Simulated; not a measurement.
## K2MnF4: the spin model worked by hand

Given the computed couplings of K2MnF4, work out by hand what they imply, and check the program's own numbers.

Calculated with an electronic-structure code; PBE with U = 4 eV on Mn d; plane-wave spin-polarised DFT, collinear, PAW, exchange couplings from one run's states; PAW set soft_1.

In doubt: couplings from runs with rigid moments are approximate, which bears on exchange couplings and what follows from them.

**1. Set-up**

It takes space group I4/mmm (No. 139, tetragonal). The conventional cell has a = 4.155 Å, b = 4.155 Å, c = 13.205 Å, α = 90.00°, β = 90.00°, γ = 90.00°. K has 9 F at 2.57 to 2.94 Å nearest. Nearest to Mn lie 6 F at 2.08 to 2.11 Å. Nearest to F lie 1 Mn at 2.11 Å and 5 K at 2.57 to 2.94 Å. F has 2 Mn at 2.08 Å and 4 K at 2.83 Å nearest. Farther neighbours and most contacts between anions are not listed.

As a file:

```cif
data_structure
_symmetry_space_group_name_H-M 'I4/mmm'
_symmetry_Int_Tables_number 139
_cell_length_a 4.1545
_cell_length_b 4.1545
_cell_length_c 13.2052
_cell_angle_alpha 90.000
_cell_angle_beta 90.000
_cell_angle_gamma 90.000
_cell_volume 227.92
loop_
_atom_site_label
_atom_site_type_symbol
_atom_site_symmetry_multiplicity
_atom_site_Wyckoff_symbol
_atom_site_fract_x
_atom_site_fract_y
_atom_site_fract_z
_atom_site_occupancy
K1 K 4 e 0.50000 0.50000 0.85460 1
Mn1 Mn 2 a 0.00000 0.00000 0.00000 1
F1 F 4 e 0.50000 0.50000 0.65976 1
F2 F 4 c 0.00000 0.50000 0.00000 1
```

**2. Given**

input.yaml

```yaml
crystal:
  lattice:
    - [-2.0772624907, 2.0772624907, 6.6026141414]
    - [2.0772624907, -2.0772624907, 6.6026141414]
    - [4.1545249814, 4.1545249814, -13.2052282828]
  atoms:
    - { symbol: K, position: [0.35459956, 0.35459956, 0.0] }
    - { symbol: K, position: [0.35459956, 0.35459956, 0.5] }
    - { symbol: K, position: [0.64540044, 0.64540044, 0.0] }
    - { symbol: K, position: [0.64540044, 0.64540044, 0.5] }
    - { symbol: Mn, position: [0.0, 0.0, 0.0], spin: 4.2 }
    - { symbol: Mn, position: [0.0, 0.0, 0.5], spin: -4.2 }
    - { symbol: F, position: [0.15976346, 0.15976346, 0.0] }
    - { symbol: F, position: [0.15976346, 0.15976346, 0.5] }
    - { symbol: F, position: [0.84023654, 0.84023654, 0.0] }
    - { symbol: F, position: [0.84023654, 0.84023654, 0.5] }
    - { symbol: F, position: [0.5, 0.0, 0.25] }
    - { symbol: F, position: [0.5, 0.0, 0.75] }
    - { symbol: F, position: [0.0, 0.5, 0.25] }
    - { symbol: F, position: [0.0, 0.5, 0.75] }
magnetization:
  spin_polarized: true
kpoints:
  mp_grid: { grid: [8, 8, 4] }
  band_path:
    path:
      - [0.0, 0.0, 0.0]
      - [-0.5, -0.5, 1.0]
      - [-0.2994903958, -0.7005096042, 1.0]
      - [0.2994903958, -0.2994903958, 0.0]
      - [0.0, 0.0, 0.0]
      - [0.0, 0.0, -0.5]
      - [0.2994903958, -0.2994903958, -0.5]
    npoints: 11
hamiltonian:
  xc: pbe
  hubbard:
    sites: [{ species: Mn, l: d, u_eff: 4.0, starting_ns: occupation_matrices }]
    projectors: ortho-atomic
  pseudopotentials: { kind: paw, paw: { folder: soft_1 } }
scf:
  occupations: { method: fermi_dirac, width: 0.05 }
  lower_state_search: "off"
output:
  write_bands: true
  eigenstates:
    nscf_kmesh: { grid: [12, 12, 6] }
    top_band: c122
    exchange_couplings: { magnetic: [{ species: Mn }] }
checkpoint:
  read: ground.run
```

The run is started by

```sh
dft run input.yaml --threads 4 --pin off --max-ram 15360MiB --backend cpu --events-out ev --progress --plain --runs-dir out
```

Numbers of over 12 decimals in the logs are rounded to 6 here.

What it wrote:

```text
[...]
k-point 1 ↑: bands = [... 57 lower, 2.8950, 2.9059, 4.1609, 4.3468, 8.7990, 10.3236, 10.3493, 10.3927, ... 15 higher]
  k-point 2 ↑: bands = [... 57 lower, 2.8851, 2.8920, 4.2099, 4.3891, 9.8827, 10.0374, 10.3251, 10.3443, ... 15 higher]
  k-point 54 ↓: bands = [... 57 lower, 2.8567, 2.9459, 4.2065, 4.4345, 10.3284, 10.3374, 10.4356, 10.6068, ... 15 higher]
Occupation matrices written to <dir>
[key lines of the parts left out:]
SCF converged after 12 iterations
Magnetization: 0.0000 μB (61.0000 up, 61.0000 down)
Free energy (F): -20428.900534 eV
Fermi energy:    6.483087 eV
```

Elapsed: 7.9 min, on 4 threads of Arm Neoverse V1, shared host; peak memory 7.4 GiB; 31 min of CPU time.

No rotation is typed; constrained moments failed or did not fit here, and the run fell back to rigid ones.

This run about the antiferromagnetic state, at rigid moments, gave the couplings below. The convention is E = −Σ J_ij e_i·e_j over ordered pairs of unit vectors, so every pair counts twice and J > 0 favours parallel moments. The Mn atoms that carry the moments see the same couplings, so one of them stands for all; s is +1 for neighbours whose moment is parallel in this state and −1 for opposed ones.

```tsv
distance (Å)	neighbours z	s	J (meV)
4.15	4	-1	-3.81
5.88	4	+1	-0.0453
```

Shells beyond 5.88 Å are left out: from this cut on the running sum stays, over the next shells, within 2.5 % of the sum out to 11.0 Å, so closeness to the program's value is partly built in; the exercise shows the formula.

**3. Mean-field temperature**

In mean field each spin sees h = 2 J₀ m along its own direction, with J₀ = Σ z s J (the 2 comes from counting each pair twice). For classical unit spins m = coth x − 1/x with x = h/k_BT, which is x/3 for small x, so order sets in at k_BT = 2 J₀/3.

| distance (Å) | z × s × J | term (meV) | running J₀ (meV) | 2 J₀/3k_B (K) |
| --- | --- | --- | --- | --- |
| 4.15 | 4 × (-1) × (-3.81) | 15.2 | 15.2 | 118 |
| 5.88 | 4 × (+1) × (-0.0453) | -0.181 | 15.1 | 117 |

With k_B = 0.08617 meV/K: T = 2 × 15.06 / (3 × 0.08617) = 117 K. The program, summing all shells, gives 117 K.

**4. A check against total energies**

The energy of a collinear order is −Σ z s J a spin, with the signs s of that order. Summed by program over every pair out to 11.0 Å, against the free energies of self-consistent runs at a smearing of 0.05 eV (meV a magnetic atom, above «antiferro q=(0,0,1/2) +−»; q in fractions of the reciprocal vectors of the smallest cell):

| typed order | from the couplings | self-consistent | largest moment (μB) |
| --- | --- | --- | --- |
| antiferro q=(0,1/2,0) +− | 14.9 | 11.3 | 4.18 |
| ferro + | 30.5 | 23.5 | 4.19 |

**5. Outcome**

| Item | Value |
| --- | --- |
| J₀ from the table | 15.1 meV |
| mean-field temperature by hand | 117 K |
| mean-field temperature of the program | 117 K |

The table gives J₀ = 15.1 meV and a mean-field temperature of 117 K, 0.25 % from the program's value. Summed by distance, the neighbours at 4.15 Å support the order most, with 15.2 meV. The couplings miss the energies of the other orders by up to 31 %; leaving out the last 1 Å of pairs moves the sums by under 0.01 meV. Couplings as large as those listed do not join the spins in all three directions, so the real order hangs on weaker ones, and an isotropic model of layers or chains alone would not order above 0 K. Mean field leaves out fluctuations and overshoots; the program gave no Tyablikov temperature for this state.

**Limits.** This exercise is set only for crystals whose listed pairs give the program's mean-field value within 4 %, so that agreement is no test of the method. Temperatures are for classical spins of fixed length. Couplings at rigid moments can miss size and sign. The cell is a computed entry of a database, at its computed volume; whether it is the phase that this substance takes at low temperature was not checked, so the results belong to this structure alone. Left out of this account: 1 Monte Carlo run that failed a check (kept pairs that miss the full mean field or do not join the spins in all directions, a cold end out of equilibrium, or a doubtful anisotropy). The program's own search for lower states was off in the run that this rests on.

[Logs and program files are shortened in this print: banners, set-up blocks, solver, clock and traceback lines can be left out without a mark of their own.]

[Logs are printed without paths, hosts, clocks, repeated set-up lines and the standing remarks that a program may print on its own settings, such as how far it seeks lower states.]

[Hosts, paths, dates, database ids (printed as entryN), source tags and the programs' standing remarks are cut or masked in the printed files.]

[Where a cell is said to come from a database of computed structures, the database is the Materials Project.]
